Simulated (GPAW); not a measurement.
Consider LiMoO2 (R-3m).

```
Mo O Li
1.0
     1.38464    0.79942    5.34983
    -1.38464    0.79942    5.34983
     0.00000   -1.59884    5.34983
Mo O Li
1 2 1
Direct
  0.00000 0.00000 0.00000
  0.75361 0.75361 0.75361
  0.24639 0.24639 0.24639
  0.50000 0.50000 0.50000
```

Absorber: atom 4, with 6 O at 2.05 Å (octahedral, site symmetry -3m). Method: GPAW, LDA, excited-electron core hole (neutral cell), 28-atom cell with 6.8 Å between holes, 5×5×5 k points, dipole transitions, Gaussian full width 0.9 eV up to 4 eV, rising linearly to 3.5 eV at 25 eV.

Question: Where do the maxima of the Li K edge fall?

Main maxima up to 24 eV above the zero (height): 2.7 eV (1.29), 7.6 eV (3.18), 12.4 eV (1.16) and 19.9 eV (0.36). A K edge sees empty p states on the absorber. The total-energy difference is 56.86 eV. One term is added: -3.34 eV, since the hole is spin-paired here and a spin-polarised one costs that much less in the free atom (computed apart). The photon energy is then 53.52 eV. The tabulated edge of the element is 54.7 eV. The functional leaves an error in such absolute values: in the free atom LDA prices this hole 1.0 eV below PBE (computed apart), and PBE is itself good to a few eV.

The Li K spectrum (energy from the lowest empty level; intensity scaled to a mean of 1 over the first 20 eV; polarised curves are means over the symmetry-equivalent atoms):

```
E (eV)  isotropic  ε ⊥ c  ε ∥ c
  -2.0       0.00   0.00   0.00
  -1.5       0.00   0.00   0.00
  -1.0       0.00   0.00   0.00
  -0.5       0.01   0.01   0.01
   0.0       0.03   0.03   0.03
   0.5       0.05   0.06   0.04
   1.0       0.06   0.07   0.05
   1.5       0.14   0.13   0.15
   2.0       0.59   0.58   0.61
   2.5       1.23   1.34   1.01
   3.0       1.08   1.23   0.77
   3.5       0.46   0.51   0.36
   4.0       0.18   0.16   0.21
   4.5       0.35   0.36   0.33
   5.0       1.16   1.46   0.55
   5.5       2.26   2.90   0.97
   6.0       2.91   3.50   1.71
   6.5       3.05   3.38   2.38
   7.0       3.03   2.95   3.19
   7.5       3.17   2.50   4.52
   8.0       3.00   1.92   5.16
   8.5       2.26   1.24   4.30
   9.0       1.46   0.78   2.82
   9.5       1.01   0.67   1.68
  10.0       0.87   0.79   1.04
  10.5       0.86   0.94   0.71
  11.0       0.90   1.07   0.55
  11.5       0.99   1.27   0.44
  12.0       1.11   1.50   0.35
  12.5       1.15   1.60   0.27
  13.0       1.06   1.48   0.22
  13.5       0.88   1.22   0.20
  14.0       0.69   0.93   0.21
  14.5       0.52   0.66   0.25
  15.0       0.40   0.45   0.31
  15.5       0.33   0.31   0.37
  16.0       0.29   0.24   0.40
  16.5       0.28   0.21   0.41
  17.0       0.27   0.21   0.39
  17.5       0.28   0.22   0.39
  18.0       0.29   0.23   0.41
  18.5       0.31   0.24   0.46
  19.0       0.34   0.25   0.52
  19.5       0.36   0.25   0.57
  20.0       0.36   0.25   0.58
  20.5       0.35   0.25   0.56
  21.0       0.33   0.25   0.51
  21.5       0.31   0.25   0.44
  22.0       0.30   0.25   0.39
  22.5       0.29   0.25   0.36
  23.0       0.28   0.25   0.34
  23.5       0.28   0.25   0.34
  24.0       0.29   0.26   0.34
  24.5       0.29   0.27   0.34
  25.0       0.31   0.30   0.33
  25.5       0.33   0.33   0.32
  26.0       0.35   0.37   0.32
  26.5       0.38   0.41   0.31
  27.0       0.41   0.45   0.31
  27.5       0.43   0.49   0.32
  28.0       0.45   0.51   0.32
  28.5       0.46   0.53   0.33
  29.0       0.46   0.53   0.33
  29.5       0.46   0.53   0.32
  30.0       0.45   0.52   0.31
  30.5       0.44   0.51   0.29
  31.0       0.42   0.49   0.28
  31.5       0.39   0.46   0.26
  32.0       0.37   0.42   0.26
```

The primitive cell holds an odd number of electrons, so a spin-paired run has to come out metallic; that is right for a metal, but some such compounds are magnetic or distorted insulators. The structure is a computed Materials Project entry and may be a hypothetical form.

What the underlying runs cost (GPAW, LDA, LiMoO2, cutoff 500 eV), all on 4 MPI ranks of Arm Neoverse V2, shared host:

| run | atoms | k-mesh | spectrum's k-mesh | empty bands | core hole | wall time |
| --- | --- | --- | --- | --- | --- | --- |
| SCF | 4 | 10×10×10 | – | – | – | 62 s |
| core-level spectrum | 28 | 4×4×4 | 5×5×5 | 186 | XCH | 22 min |

[Banner, clock and machine lines of the logs are left out without a mark of their own.]

[Logs are printed without paths, hosts, clocks, repeated set-up lines and the standing remarks that a program may print on its own settings, such as how far it seeks lower states.]

[Hosts, paths, dates, database ids (printed as entryN), source tags and the programs' standing remarks are cut or masked in the printed files.]

[Lists of maxima count a maximum above −3 eV only where it reaches 4 % of the highest in the window and stands out from its surroundings by 2 % of it (1.5 % where it reaches 55 %); shoulders and weaker maxima are passed over, and of the rest the first, up to two pre-edge ones and the few strongest are named.]
